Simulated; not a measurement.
## YbAs (Fm-3m): phonon-mediated transition temperature

Wanted: λ, ω_log and Tc of YbAs (Fm-3m). The cell shown first is a relaxed one, from steps not shown here.

Calculated with an electronic-structure code; DFT PBE, scalar-relativistic, plane waves, PAW; PAW set soft_1.

Most raw output is cut from this account.

### Step 1. The cell after earlier relaxation steps

Symmetry: Fm-3m, No. 225, cubic system. The conventional cell has a = 5.806 Å, b = 5.806 Å, c = 5.806 Å, α = 90.00°, β = 90.00°, γ = 90.00°. Nearest to Yb lie 6 As at 2.90 Å. Nearest to As lie 6 Yb at 2.90 Å. Farther neighbours are not listed.

### Step 2. Coupling and resistivity: q 3×3×3, k 9×9×9, scattering 12×12×12

The run that gives the couplings also evaluates McMillan's and Allen and Dynes's formulas and, where asked, the Eliashberg equations, over a range of μ*.

input.yaml reads:

```yaml
crystal:
  lattice:
    - [0.0, 2.9027592354, 2.9027592354]
    - [2.9027592354, 0.0, 2.9027592354]
    - [2.9027592354, 2.9027592354, 0.0]
  atoms:
    - { symbol: Yb, position: [0.0, 0.0, 0.0] }
    - { symbol: As, position: [0.5, 0.5, 0.5] }
kpoints:
  mp_grid: { grid: [9, 9, 9] }
hamiltonian:
  xc: pbe
  pseudopotentials: { kind: paw, paw: { folder: soft_1 } }
scf:
  occupations: { method: methfessel_paxton, width: 0.2 }
output:
  eigenvalues: true
phonons:
  method: dfpt
  qmesh: [3, 3, 3]
  temperatures: { t_max: 1000, t_step: 50 }
  qpath:
    path:
      - [[0.0, 0.0, 0.0], [0.5, 0.0, 0.5], [0.625, 0.25, 0.625]]
      - [[0.375, 0.375, 0.75], [0.0, 0.0, 0.0], [0.5, 0.5, 0.5], [0.5, 0.25, 0.75], [0.5, 0.0, 0.5]]
    npoints: 6
  electrical_resistivity:
    mesh: [12, 12, 12]
    temperatures: [20.0, 50.0, 80.0, 100.0, 150.0, 200.0, 273.0, 300.0, 400.0, 500.0, 600.0, 800.0]
  superconductivity: { mesh: [12, 12, 12] }
```

Started as:

```
dft run input.yaml --threads 16 --pin off --max-ram 92160MiB --backend cuda --events-out ev --progress --plain --runs-dir out --max-vram 78GiB
```

The job ended after 36 s (1 × NVIDIA GB200 with 16 threads of Arm Neoverse V2, shared host; peak memory 3.1 GiB; 5.3 min of CPU time).

This step gave:

| Property | Result |
| --- | --- |
| volume per atom | 24.46 Å³/atom |
| metallic on mesh | yes |
| gap on the k-mesh | 0 eV |
| zero-point energy | 0.04195 eV/cell |
| share of imaginary modes in the plain interpolation between solved wavevectors | 0 |
| highest frequency, solved or plainly interpolated | 165 cm⁻¹ |
| Debye temperature (second moment) | 222 K |
| resistivity at 300 K | 12.6 μΩ cm |
| coupling constant λ | 0.1639 |
| density of states at the Fermi level | 1.743 states/eV a spin and cell |
| log mean phonon energy ħω_log | 12.89 meV |
| transport coupling constant λ_tr | 0.19, 0.19, 0.19 (xx, yy, zz) |
| Drude plasma energy | 4.027, 4.027, 4.027 eV (xx, yy, zz) |
| resistivity times mean free path | 9.359, 9.359, 9.359 × 10⁻¹⁶ Ω m² (xx, yy, zz) |
| second-moment phonon energy ħω₂ | 14.91 meV |
| coupling λ by branch | 0.0294, 0.0245, 0.0204, 0.0398, 0.0288, 0.0212 (branches by rank of frequency) |

An empty cell: under 1 mK by a formula, or no transition down to the floor of the Eliashberg search. Transition temperatures:

```
  μ*  McMillan Tc (K)  Allen–Dynes Tc (K)
0.08                -                   -
 0.1                -                   -
0.12                -                   -
0.13                -                   -
0.14                -                   -
0.16                -                   -
 0.2                -                   -
```

### Step 3. Coupling and resistivity: q 4×4×4, k 12×12×12, scattering 16×16×16

The next rung changes the q mesh, which sets the reach of the force constants and couplings; the k mesh of the density and its response; the scattering mesh, which samples the Fermi surface.

input.yaml, the sections that differ from step 2:

```yaml
kpoints:
  mp_grid: { grid: [12, 12, 12] }
phonons:
  method: dfpt
  qmesh: [4, 4, 4]
  temperatures: { t_max: 1000, t_step: 50 }
  qpath:
    path:
      - [[0.0, 0.0, 0.0], [0.5, 0.0, 0.5], [0.625, 0.25, 0.625]]
      - [[0.375, 0.375, 0.75], [0.0, 0.0, 0.0], [0.5, 0.5, 0.5], [0.5, 0.25, 0.75], [0.5, 0.0, 0.5]]
    npoints: 6
  electrical_resistivity:
    mesh: [16, 16, 16]
    temperatures: [20.0, 50.0, 80.0, 100.0, 150.0, 200.0, 273.0, 300.0, 400.0, 500.0, 600.0, 800.0]
  superconductivity: { mesh: [16, 16, 16] }
# crystal, hamiltonian, scf, output: as in step 2
```

Wall time 65 s (1 × NVIDIA GB200 with 16 threads); peak memory 7.3 GiB; 10 min of CPU time.

Numbers from this step:

* zero-point energy: 0.04186 eV/cell
* highest frequency, solved or plainly interpolated: 165.1 cm⁻¹
* resistivity at 300 K: 12.49 μΩ cm
* coupling constant λ: 0.1642
* density of states at the Fermi level: 1.703 states/eV a spin and cell
* log mean phonon energy ħω_log: 12.36 meV
* transport coupling constant λ_tr: 0.1858, 0.1858, 0.1858 (xx, yy, zz)
* Drude plasma energy: 3.992, 3.992, 3.992 eV (xx, yy, zz)
* resistivity times mean free path: 9.459, 9.459, 9.459 × 10⁻¹⁶ Ω m² (xx, yy, zz)
* second-moment phonon energy ħω₂: 14.70 meV
* coupling λ by branch: 0.0308, 0.0248, 0.0204, 0.0402, 0.0278, 0.0203 (branches by rank of frequency)

An empty cell: under 1 mK by a formula, or no transition down to the floor of the Eliashberg search. Transition temperatures:

| μ* | McMillan Tc (K) | Allen–Dynes Tc (K) |
| --- | --- | --- |
| 0.08 | - | - |
| 0.1 | - | - |
| 0.12 | - | - |
| 0.13 | - | - |
| 0.14 | - | - |
| 0.16 | - | - |
| 0.2 | - | - |

### Step 4. Coupling and resistivity: q 4×4×4, k 16×16×16, scattering 24×24×24

The next rung changes the k mesh of the density and its response; the scattering mesh, which samples the Fermi surface.

Changes to input.yaml since step 3:

```diff
@@ -9,3 +9,3 @@
 kpoints:
-  mp_grid: { grid: [12, 12, 12] }
+  mp_grid: { grid: [16, 16, 16] }
 hamiltonian:
@@ -27,4 +27,4 @@
   electrical_resistivity:
-    mesh: [16, 16, 16]
+    mesh: [24, 24, 24]
     temperatures: [20.0, 50.0, 80.0, 100.0, 150.0, 200.0, 273.0, 300.0, 400.0, 500.0, 600.0, 800.0]
-  superconductivity: { mesh: [16, 16, 16] }
+  superconductivity: { mesh: [24, 24, 24] }
```

Elapsed: 2.4 min, on 1 × NVIDIA GB200 with 16 threads; peak memory 39 GiB.

This step gave:

```
zero-point energy                                 : 0.04190 eV/cell
highest frequency, solved or plainly interpolated : 165.2 cm⁻¹
resistivity at 300 K                              : 12.26 μΩ cm
coupling constant λ                               : 0.1649
density of states at the Fermi level              : 1.732 states/eV a spin and cell
transport coupling constant λ_tr                  : 0.1797, 0.1797, 0.1797 (xx, yy, zz)
Drude plasma energy                               : 4.001, 4.001, 4.001 eV (xx, yy, zz)
resistivity times mean free path                  : 9.252, 9.252, 9.252 × 10⁻¹⁶ Ω m² (xx, yy, zz)
coupling λ by branch                              : 0.0314, 0.0246, 0.0205, 0.0406, 0.0277, 0.0201 (branches by rank of frequency)
```

An empty cell: under 1 mK by a formula, or no transition down to the floor of the Eliashberg search. Transition temperatures:

```
  μ*  McMillan Tc (K)  Allen–Dynes Tc (K)
0.08                -                   -
 0.1                -                   -
0.12                -                   -
0.13                -                   -
0.14                -                   -
0.16                -                   -
 0.2                -                   -
```

The Eliashberg function α²F has structure finer than the step of the table below, so its rows give means over 1 meV, whole bins alone (the curve runs from 0.08 to 20.4 meV). Peaks (meV: height): α²F 9.5: 0.0678, 16.6: 0.226, 19.8: 0.550; α²F tr 12.4: 0.0905, 16.6: 0.313, 17.5: 0.259, 19.8: 0.465.

Eliashberg function α²F against phonon energy; means over each step:

| phonon energy (meV) | α²F | α²F tr |
| --- | --- | --- |
| 1 | 4.2e-4 | 6.1e-5 |
| 2 | 0.00198 | 5.8e-4 |
| 3 | 0.00384 | 0.00234 |
| 4 | 0.00562 | 0.00482 |
| 5 | 0.00718 | 0.00658 |
| 6 | 0.0107 | 0.00959 |
| 7 | 0.0262 | 0.0216 |
| 8 | 0.0458 | 0.0421 |
| 9 | 0.0545 | 0.0602 |
| 10 | 0.0540 | 0.0622 |
| 11 | 0.0439 | 0.0535 |
| 12 | 0.0520 | 0.0669 |
| 13 | 0.0230 | 0.0352 |
| 14 | 8.2e-4 | 0.00152 |
| 15 | 0 | 0 |
| 16 | 0.0655 | 0.0885 |
| 17 | 0.183 | 0.237 |
| 18 | 0.182 | 0.220 |
| 19 | 0.197 | 0.204 |

The Eliashberg function α²F has structure finer than the step of the table below, so its rows give means over 1 meV, whole bins alone (the curve runs from 0.08 to 20.4 meV). Peaks (meV: height): α²F 9.5: 0.0678, 16.6: 0.226, 19.8: 0.550; Yb 9.5: 0.0533, 12.4: 0.0603, 19.8: 0.154; As 16.6: 0.214, 19.8: 0.396.

Table of Eliashberg function α²F by phonon energy; means over each step:

| phonon energy (meV) | α²F | Yb | As |
| --- | --- | --- | --- |
| 1 | 4.2e-4 | 2.9e-4 | 1.3e-4 |
| 2 | 0.00198 | 0.00136 | 5.9e-4 |
| 3 | 0.00384 | 0.00266 | 0.00116 |
| 4 | 0.00562 | 0.00392 | 0.00169 |
| 5 | 0.00718 | 0.00506 | 0.00211 |
| 6 | 0.0107 | 0.00765 | 0.00305 |
| 7 | 0.0262 | 0.0191 | 0.00715 |
| 8 | 0.0458 | 0.0340 | 0.0119 |
| 9 | 0.0545 | 0.0418 | 0.0127 |
| 10 | 0.0540 | 0.0442 | 0.00982 |
| 11 | 0.0439 | 0.0385 | 0.00540 |
| 12 | 0.0520 | 0.0472 | 0.00478 |
| 13 | 0.0230 | 0.0213 | 0.00164 |
| 14 | 8.2e-4 | 7.7e-4 | 3.9e-5 |
| 15 | 0 | 0 | 0 |
| 16 | 0.0655 | 0.00227 | 0.0632 |
| 17 | 0.183 | 0.0165 | 0.167 |
| 18 | 0.182 | 0.0267 | 0.155 |
| 19 | 0.197 | 0.0456 | 0.151 |

### Step 5. Summary of results

```json
{
 "meshes": "q 4×4×4, k 16×16×16, scattering 24×24×24",
 "coupling constant λ": "0.165",
 "log mean phonon energy ħω_log": "12.4 meV"
}
```

What this shows: In the last run (PBE, q 4×4×4, k 16×16×16, scattering 24×24×24), with λ = 0.16 and ħω_log = 12.4 meV, Tc at μ* = 0.13 is under 1 mK by the formulas. In that run Allen and Dynes's formula gives no transition above 0.05 K at μ* = 0.10 or more. The run's transport test calls it not converged in the mesh; ρ(300 K) moves by 3 % in the component that moves most. Over the runs, λ takes the values 0.164, 0.164 and 0.165, in the order shown. In this family the pairing and the mass enhancement may come from spin or valence fluctuations and not from phonons. μ* is a typed number, phonons are harmonic, and spin fluctuations are left out; with λ this near or under μ*(1 + 0.62 λ), the formulas give Tc only to its order of magnitude, or none.

[Logs are printed without paths, hosts, clocks, repeated set-up lines and the standing remarks that a program may print on its own settings, such as how far it seeks lower states.]

[Hosts, paths, dates, database ids (printed as entryN), source tags and the programs' standing remarks are cut or masked in the printed files.]
